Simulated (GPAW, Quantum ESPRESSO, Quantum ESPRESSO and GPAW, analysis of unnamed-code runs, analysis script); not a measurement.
**V_H in AlH3 (R-3c): one cell, two programs (Quantum ESPRESSO and GPAW)**

Aim: the levels of V_H in AlH3 (R-3c) from two independent programs, on the same model: a cell of 64 host atoms with 1 H taken out. One script applies the same correction to both.

Program: Quantum ESPRESSO and GPAW. Level of theory: two programs on one cell. Results are calculated unless marked as measured.

### Step 1. The structure

The cell holds 63 atoms: 16 Al and 47 H. Its edges and angles: a = 9.315 Å, b = 9.315 Å, c = 9.315 Å, α = 55.6°, β = 55.6°, γ = 55.6°. It derives from AlH3 (space group R-3c). Nearest the centre at fractional (0.375, 0.549, 0.701): Al57 at 1.72 Å, Al25 at 1.72 Å, H30 at 2.42 Å, H23 at 2.42 Å, H13 at 2.42 Å, H28 at 2.42 Å, H55 at 2.46 Å, H31 at 2.46 Å.

Structure file:

```xyz
63
Lattice="4.3441 2.5081 7.8486 -4.3441 2.5081 7.8486 0.0000 -5.0161 7.8486" Properties=species:S:1:pos:R:3 pbc="T T T"
Al    0.0000    0.0000    5.8865
Al    0.0000    0.0000    0.0000
H    -0.7544    1.2013    4.9054
H     1.4176    0.0527    4.9054
H     0.6631    1.2540    6.8675
H    -1.4176   -0.0527    6.8675
H     0.7544   -1.2013    6.8675
H    -0.6631   -1.2540    4.9054
Al    0.0000   -2.5081    9.8108
Al    0.0000   -2.5081    3.9243
H    -0.7544   -1.3067    8.8297
H     1.4176   -2.4553    8.8297
H     0.6631   -1.2540   10.7918
H    -1.4176   -2.5608   10.7918
H     0.7544   -3.7094   10.7918
H    -0.6631   -3.7621    8.8297
Al   -2.1720    1.2540    9.8108
Al   -2.1720    1.2540    3.9243
H    -2.9265    2.4553    8.8297
H    -0.7544    1.3067    8.8297
H    -1.5089    2.5081   10.7918
H    -3.5896    1.2013   10.7918
H    -1.4176    0.0527   10.7918
H    -2.8352    0.0000    8.8297
Al   -2.1720   -1.2540   13.7351
Al   -2.1720   -1.2540    7.8486
H    -2.9265   -0.0527   12.7540
H    -1.5089    0.0000   14.7161
H    -3.5896   -1.3067   14.7161
H    -1.4176   -2.4553   14.7161
H    -2.8352   -2.5081   12.7540
Al    2.1720    1.2540    9.8108
Al    2.1720    1.2540    3.9243
H     1.4176    2.4553    8.8297
H     3.5896    1.3067    8.8297
H     2.8352    2.5081   10.7918
H     0.7544    1.2013   10.7918
H     2.9265    0.0527   10.7918
H     1.5089    0.0000    8.8297
Al    2.1720   -1.2540   13.7351
Al    2.1720   -1.2540    7.8486
H     1.4176   -0.0527   12.7540
H     3.5896   -1.2013   12.7540
H     2.8352    0.0000   14.7161
H     0.7544   -1.3067   14.7161
H     2.9265   -2.4553   14.7161
H     1.5089   -2.5081   12.7540
Al    0.0000    2.5081   13.7351
Al    0.0000    2.5081    7.8486
H    -0.7544    3.7094   12.7540
H     1.4176    2.5608   12.7540
H     0.6631    3.7621   14.7161
H    -1.4176    2.4553   14.7161
H     0.7544    1.3067   14.7161
H    -0.6631    1.2540   12.7540
Al    0.0000    0.0000   17.6594
Al    0.0000    0.0000   11.7729
H    -0.7544    1.2013   16.6783
H     1.4176    0.0527   16.6783
H     0.6631    1.2540   18.6404
H    -1.4176   -0.0527   18.6404
H     0.7544   -1.2013   18.6404
H    -0.6631   -1.2540   16.6783
```

Screening for the image-charge correction: ε∞ = (5.00, 5.00, 5.21) along x, y and z, ε0 = (11.75, 11.75, 14.61) along x, y and z, from a response run on this crystal (DFPT, PBEsol, ph.x of Quantum ESPRESSO) at that run's own cell.

The cell's shortest repeat is 8.7 Å.

### Step 2. Quantum ESPRESSO: the charge states

Each charge needs its own total energy at its own relaxed structure. The first state starts from small random displacements of the atoms near the defect, and the others from the structure of a charge already relaxed. A uniform background keeps charged cells neutral.

Method: Quantum ESPRESSO plane-wave DFT, PBEsol, GBRV 1.5 PBEsol potentials. One state in full; the table below says how the others differ.

pw.in

```
&CONTROL
  calculation = 'relax'
  prefix = 'pwscf'
  outdir = './tmp'
  pseudo_dir = './pseudo'
  tprnfor = .true.
  disk_io = 'low'
  nstep = 70
  forc_conv_thr = 0.00097
  etot_conv_thr = 0.0001
/
&SYSTEM
  ibrav = 0
  nat = 63
  ntyp = 2
  ecutwfc = 40
  ecutrho = 324
  nbnd = 52
  occupations = 'fixed'
  tot_charge = -1
  nosym = .true.
/
&ELECTRONS
  conv_thr = 6d-08
  electron_maxstep = 100
  mixing_beta = 0.5
/
&IONS
  ion_dynamics = 'bfgs'
/
ATOMIC_SPECIES
Al    26.9815 al_pbesol_v1.uspp.F.UPF
H      1.0080 h_pbesol_v1.4.uspp.F.UPF
CELL_PARAMETERS angstrom
   4.3440843242    2.5080583060    7.8486105122
  -4.3440843242    2.5080583060    7.8486105122
   0.0000000000   -5.0161164122    7.8486105112
ATOMIC_POSITIONS crystal
Al     0.2500000000    0.2500000000    0.2500000000
Al     0.0000000000    0.0000000000    0.0000000000
[... 10 atom lines left out ...]
H      0.4515429475    0.2991216907    0.6192767913
H      0.1302437316    0.4478592126    0.8009624175
[... 8 atom lines left out ...]
H      0.2924259363    0.6244673572    0.4545060528
[... 1 atom line left out ...]
Al     0.2470357959    0.7476528633    0.7490433037
[... 1 atom line left out ...]
H      0.2048138465    0.8722260596    0.5527482657
H      0.4519497054    0.7933954570    0.6242820205
[... 1 atom line left out ...]
H      0.3007414328    0.6291676221    0.9446678364
H      0.0442327966    0.6981781971    0.8806185072
[... 10 atom lines left out ...]
H      0.7059590432    0.3684641234    0.5498493927
[... 2 atom lines left out ...]
H      0.6198745895    0.4497534667    0.8047545575
[... 9 atom lines left out ...]
H      0.5533179236    0.6953504787    0.3776091137
[... 1 atom line left out ...]
Al     0.5019259698    0.4970850085    0.5053820756
[... 5 atom lines left out ...]
H      0.5486721696    0.7013278304    0.8750000000
K_POINTS crystal
1
0.25 0.25 0.25 1.0
```

pp_potential.in

```
&INPUTPP
  prefix = 'pwscf'
  outdir = './tmp'
  filplot = 'potential.dat'
  plot_num = 11
/
&PLOT
  nfile = 1
  filepp(1) = 'potential.dat'
  iflag = 3
  output_format = 6
  fileout = 'potential.cube'
/
```

Command:

```bash
$ OMP_NUM_THREADS=1 mpirun -n 8 pw.x -in pw.in > pw.out
$ OMP_NUM_THREADS=1 mpirun -n 8 pp.x -in pp_potential.in > pp_potential.out
```

Output:

```text
[shortened: banners, details of potentials and solvers, and blank lines are left out]
     bravais-lattice index     =            0
     lattice parameter (alat)  =      17.6021  a.u.
     unit-cell volume          =    3462.3941 (a.u.)^3
     number of atoms/cell      =           63
     number of atomic types    =            2
     number of electrons       =        96.00
     number of Kohn-Sham states=           52
     kinetic-energy cutoff     =      40.0000  Ry
     charge density cutoff     =     324.0000  Ry
     scf convergence threshold =      6.0E-08
     mixing beta               =       0.5000
     number of iterations used =            8  plain     mixing
     energy convergence thresh.=      1.0E-04
     force convergence thresh. =      9.7E-04
     Exchange-correlation= SLA  PW   PSX  PSC
                           (   1   4  10   8   0   0   0)
     nstep                     =           70
     crystal axes: (cart. coord. in units of alat)
               a(1) = (   0.466373   0.269260   0.842612 )
[...]
new trust radius        =       0.0579543944 bohr
[...]
ATOMIC_POSITIONS (crystal)
Al               0.2507638469        0.2498258798        0.2499685338
[...]
Self-consistent Calculation
[...]
k = 0.0000-0.0000 0.2967 ( 14823 PWs)   bands (ev):
    -7.4060  -6.3198  -5.2788  -5.2462  -5.2107  -5.0898  -5.0538  -4.9145
[...]
highest occupied, lowest unoccupied level (ev):     3.1566    4.4746
!    total energy              =    -160.21646024 Ry
[...]
convergence has been achieved in   6 iterations
     Forces acting on atoms (cartesian axes, Ry/au):
     atom    1 type  1   force =    -0.00021202   -0.00017370   -0.00035266
[...]
Total force =     0.004068     Total SCF correction =     0.000007
[...]
bfgs converged in  23 scf cycles and  22 bfgs steps
[...]
End of BFGS Geometry Optimization
     Final energy             =    -160.2164602414 Ry
[...]
ATOMIC_POSITIONS (crystal)
Al               0.2500908993        0.2498839174        0.2500782356
[...]
JOB DONE.
```

Run time: 85 s. Hardware: 8 MPI ranks of Arm Neoverse V2, shared host; peak memory 1 GiB.

The runs, on 8 MPI ranks of Arm Neoverse V2, shared host:

| charge | moment held (μB) | k-points | occupations | outcome | force calls | largest force component (eV/Å) | time |
| --- | --- | --- | --- | --- | --- | --- | --- |
| −1 | no spin | one point at (¼, ¼, ¼) | fixed | converged | 23 | 0.023 | 85 s |
| −1 | no spin | 2×2×2 shifted by half a step | fixed | converged | 1 | 0.082 | 15 s |
| +1 | no spin | one point at (¼, ¼, ¼) | fixed | converged | 30 | 0.024 | 1.8 min |
| +1 | no spin | 2×2×2 shifted by half a step | fixed | converged | 1 | 0.13 | 13 s |
| 0 | 1 | one point at (¼, ¼, ¼) | fixed | converged | 15 | 0.025 | 2.2 min |
| 0 | 1 | 2×2×2 shifted by half a step | fixed | converged | 1 | 0.11 | 37 s |

### Step 3. GPAW: the charge states

Each charge needs its own total energy at its own relaxed structure. GPAW starts from the structures that Quantum ESPRESSO relaxed in the same cell. A uniform background keeps charged cells neutral.

Method: GPAW plane-wave PAW DFT, PBEsol. One state in full; the table below says how the others differ.

run.py

```python
import numpy as np
from ase.io import read, write
from ase.parallel import parprint, world
from gpaw import GPAW, PW
from gpaw import setup_paths
from ase.optimize import BFGS

setup_paths.insert(0, '.')
atoms = read('POSCAR')
calc = GPAW(mode=PW(550),
            xc='PBEsol',
            kpts=[[0.25, 0.25, 0.25]],
            charge=-1,
            occupations={'name': 'fermi-dirac', 'width': 0.001},
            nbands=56,
            convergence={'density': 1e-05, 'forces': 0.001},
            maxiter=150,
            symmetry='off',
            txt='gpaw.txt')
atoms.calc = calc
opt = BFGS(atoms, trajectory='relax.traj', logfile='-')
done = opt.run(fmax=0.025, steps=80)
parprint('Converged:', done)
energy = atoms.get_potential_energy()
forces = atoms.get_forces()
parprint(f'Energy: {energy:.6f} eV, largest force {np.linalg.norm(forces, axis=1).max():.4f} eV/A')
calc.write('gs.gpw')
write('final.xyz', atoms)
for s in range(calc.get_number_of_spins()):
    parprint('Levels (eV), spin', s, calc.get_eigenvalues(kpt=0, spin=s)[-16:].round(3))
field = calc.get_electrostatic_potential()
if world.rank == 0:
    np.save('potential.npy', field)
field = calc.get_pseudo_density()
if world.rank == 0:
    np.save('density.npy', field)
```

POSCAR

```
Al H  Al H  Al H  Al H  Al H  Al H  Al H  Al H 
 1.0000000000000000
     4.3440843242390308    2.5080583060399326    7.8486105121096168
    -4.3440843242390308    2.5080583060399388    7.8486105121096168
     0.0000000000000000   -5.0161164121917476    7.8486105112058651
 Al  H   Al  H   Al  H   Al  H   Al  H   Al  H   Al  H   Al  H  
   2   6   2   6   2   6   2   5   2   6   2   6   2   6   2   6
Direct
  0.2500908992937521  0.2498839173787553  0.2500782356160959
  0.0059467605920427 -0.0055976429190845 -0.0058030106097882
[... 10 atom lines left out ...]
  0.4515900189142375  0.2950498472836933  0.6328872196767841
  0.1242218219869787  0.4507296593386572  0.8004713860423833
[... 8 atom lines left out ...]
  0.2923376065950725  0.6310831089836113  0.4515920250952862
[... 1 atom line left out ...]
  0.2716636769588431  0.7168453364941314  0.7397494732825473
[... 1 atom line left out ...]
  0.2046219375417162  0.8833101175478595  0.5390122965013732
  0.4576352331385803  0.7983490485094666  0.6189217714403589
[... 1 atom line left out ...]
  0.2986628124653936  0.6171104348577159  0.9547914423456099
  0.0487876677701252  0.6977872420990471  0.8796498797860911
[... 10 atom lines left out ...]
  0.7012934324640437  0.3702986461510849  0.5520656911541333
[... 2 atom lines left out ...]
  0.6258009552021749  0.4494127647495512  0.7990581499791223
[... 9 atom lines left out ...]
  0.5452974450979300  0.7109949018493905  0.3665260409632083
[... 1 atom line left out ...]
  0.4785150154357495  0.5098175650656981  0.5331485868176283
[... 5 atom lines left out ...]
  0.5485507067965861  0.7026275642064365  0.8714298821326408
```

Command:

```bash
$ gpaw-setup -f PBEsol Al H
$ OMP_NUM_THREADS=1 mpirun -n 8 gpaw python run.py > stdout
```

Output:

```text
[shortened: banners, details of potentials and solvers, and blank lines are left out]
Input parameters:
  mode=PW(ecut=550.0),
  charge=-1,
  convergence={'density': 1e-05, 'forces': 0.001},
  kpts=KPoints(kpts=array([[0.25, 0.25, 0.25]])),
  maxiter=150,
  nbands=56,
  occupations=Occupations(name='fermi-dirac', width=0.001),
  symmetry=Symmetry(point_group=False, time_reversal=False),
  xc=XC(name='PBEsol')
Atoms  # Å, Bohr magnetons
|    | symbol |         x |         y |         z |    initial magnetic moments |
|  0 |     Al |  0.000899 | -0.000456 |  5.886874 | ( 0.0000,  0.0000,  0.0000) |
[...]
Unit cell  # Å
| periodic |         x |         y |        z |  lengths |    angles |
|      yes |  4.344084 |  2.508058 | 7.848611 | 9.314618 | 55.598204 |
|      yes | -4.344084 |  2.508058 | 7.848611 | 9.314618 | 55.598204 |
|      yes |  0.000000 | -5.016116 | 7.848611 | 9.314618 | 55.598204 |
Number of symmetries: 1
[...]
SCF iterations
|iter     | |      energy | eigst |  dens |force |
|iter:   1| | -219.380953c| -6.29 |       |      |
|iter:   2| | -219.380951c| -8.22c| -3.89 |      |
|iter:   3| | -219.380944c| -7.01 | -3.93 |      |
|iter:   4| | -219.380944c| -7.39 | -4.30 |      |
|iter:   5| | -219.380944c| -7.77c| -4.71 |      |
|iter:   6| | -219.380944c| -8.52c| -5.24c|-2.07 |
|iter:   7| | -219.380944c| -9.38c| -5.61c|-3.75c|
Converged in 7 steps
[...]
Energy contributions relative to reference atoms: (reference = -106017.531031)
Energy contributions:
  Kinetic:         222.002131
  Coulomb:        -199.065971
  Zero:             -0.140845
  External:          0.000000
  Xc:             -242.176259
  Entropy:          -0.000000
[...]
Free energy:    -219.380944
  Extrapolated:   -219.380944
[...]
Fermi level: 3.304
[...]
| band index |      eig [eV] | occ [0-2] |
|          0 |        -7.866 |     2.000 |
[...]
Gap: 1.352 eV
[...]
Forces  # eV/Ang
|        x |        y |        z |
| -0.00378 | -0.00226 | -0.00655 |  # Al   0
[key lines of the parts left out:]
dipole moment: (-43.420784, 25.796282, -11.991396)  # |e|*Ang
```

The runs, on 8 MPI ranks of Arm Neoverse V2, shared host:

| charge | moment held (μB) | k-points | occupations | outcome | force calls | largest force component (eV/Å) |
| --- | --- | --- | --- | --- | --- | --- |
| −1 | no spin | one point at (¼, ¼, ¼) | 0.001 eV wide | converged | 2 | 0.021 |
| −1 | no spin | 2×2×2 shifted by half a step | 0.001 eV wide | converged | 1 | 0.074 |
| +1 | no spin | one point at (¼, ¼, ¼) | 0.001 eV wide | converged | 5 | 0.015 |
| +1 | no spin | 2×2×2 shifted by half a step | 0.001 eV wide | converged | 1 | 0.12 |
| 0 | 1 | one point at (¼, ¼, ¼) | 0.001 eV wide | converged | 6 | 0.011 |
| 0 | 1 | 2×2×2 shifted by half a step | 0.001 eV wide | converged | 1 | 0.079 |

### Step 4. Corrections

A charged cell interacts with its periodic copies and the background. The energy of a point charge, screened by the host's static dielectric constant, removes the leading part. The potential at far atoms (Gaussian weight of 0.7 Å), less the host's and less the model's, gives a shift, which enters times the charge. Each program has its own host run, band edges and elemental references.

Quantum ESPRESSO, by state, in eV:

| charge | moment (μB) | energy over the host, electrons at the valence top | point-charge term | shift at far sites | its spread | correction |
| --- | --- | --- | --- | --- | --- | --- |
| −1 | 0 | 19.043 | 0.206 | 0.067 | 0.091 | 0.139 |
| +1 | 0 | 14.419 | 0.206 | -0.057 | 0.137 | 0.148 |
| 0 | 1 | 16.949 | 0.000 | 0.005 | 0.030 | 0.000 |

GPAW, by state, in eV:

| charge | moment (μB) | energy over the host, electrons at the valence top | point-charge term | shift at far sites | its spread | correction |
| --- | --- | --- | --- | --- | --- | --- |
| −1 | 0 | 6.804 | 0.206 | 0.057 | 0.093 | 0.149 |
| +1 | 0 | 2.173 | 0.206 | -0.060 | 0.134 | 0.145 |
| 0 | 1 | 4.704 | 0.000 | 0.009 | 0.028 | 0.000 |

### Step 5. Side by side

Gap and levels in eV, each from its own valence top; in brackets without the correction:

| program | gap | (+1/0) | (0/−1) |
| --- | --- | --- | --- |
| Quantum ESPRESSO | 2.307 | 2.381 (2.530) | 2.233 (2.094) |
| GPAW | 2.353 | 2.386 (2.531) | 2.249 (2.100) |

Formation energies in eV, Fermi level at the valence top, the exchanged atoms taken from or given to their elements:

| charge | Quantum ESPRESSO | GPAW | difference |
| --- | --- | --- | --- |
| +1 | -1.023 | -1.045 | -0.022 |
| 0 | 1.358 | 1.341 | -0.017 |
| −1 | 3.591 | 3.590 | -0.001 |

### Step 6. Outcome

- difference in the gap: 0.046 eV
- largest difference in a level: 0.016 eV
- largest difference in a formation energy: 0.022 eV

In words: The corrected levels differ by at most 0.016 eV, at (0/−1), the gaps by 0.046 eV and the formation energies by 0.022 eV. Quantum ESPRESSO gives no stable level inside the gap between charges −1 and +1, with (+1/−1) at 2.31 (just past the conduction bottom) eV from the valence top, in a gap of 2.31 eV (charges −1 to +1 were run). GPAW gives (+1/−1) at 2.32 eV from the valence top, in doubt (see the remarks), in a gap of 2.35 eV (charges −1 to +1 were run). From the first structures the second relaxations gained at most 0.003 eV. The remarks that follow take the numbers of Quantum ESPRESSO. Of the steps between neighbouring charges, (+1/0) (2.38 eV) lies outside the gap. Where such a step puts a carrier into a host band, it costs more at these k-points than at the band edge (no band-filling term is applied), and its value means little; where the carrier stays bound, the too small gap or a large relaxation puts the step outside. The step into charge 0 lies higher than the step out of it, so by these energies that charge is never the lowest (negative-U order). (0/−1) stands at 2.23 eV corrected and at 2.09 eV with the shift of the neutral cell alone; the second value is within 0.25 eV of a band edge or past it. The correction assumes a bound carrier. (+1/−1) lies within 0.15 eV of a band edge, inside the error of the method. The potential shift scatters over the far sites; times the charge that is up to 0.14 eV, a measure of how far the corrections hold. At the relaxations' single k-point the defect-free supercell missed the unit cell's energy by 0.02 eV an atom, so the energies were taken again on a 2×2×2 mesh, where forces reach 0.13 eV/Å: the structures are not quite minima there. Under Al-rich conditions the lowest formation energy of the charges run is negative for Fermi levels from 0.00 to 1.08 eV. Under H-rich conditions the lowest formation energy of the charges run is negative for Fermi levels from 0.00 to 1.02 eV. The elemental reference is the H2 molecule, taken at 0 K, with no correction of the binding and no zero-point energy. Core time for the states listed: 52 min with Quantum ESPRESSO, the first from displaced ideal sites and the others chained to it, on shared hosts. Agreement tests the programs, not the model: both share the functional, the cell, the sampling and the correction. Limits: periodic copies of the defect are only 8.7 Å apart; PBEsol makes the gap too small and tends to spread out bound carriers; force components of up to 0.13 eV/Å remain in a run at the final settings.

[Logs are printed without paths, hosts, clocks, repeated set-up lines and the standing remarks that a program may print on its own settings, such as how far it seeks lower states.]

[Hosts, paths, dates, database ids (printed as entryN), source tags and the programs' standing remarks are cut or masked in the printed files.]

[Where a table of states has a column of steps, it counts the stored structures, which are thinned; the runs took as many ionic steps or more.]

[For some hosts the program warned that the k-mesh of the response run may be too coarse for force constants and the static dielectric constant; such warnings are not shown here.]

[This study's Quantum ESPRESSO runs used version 7.5.]
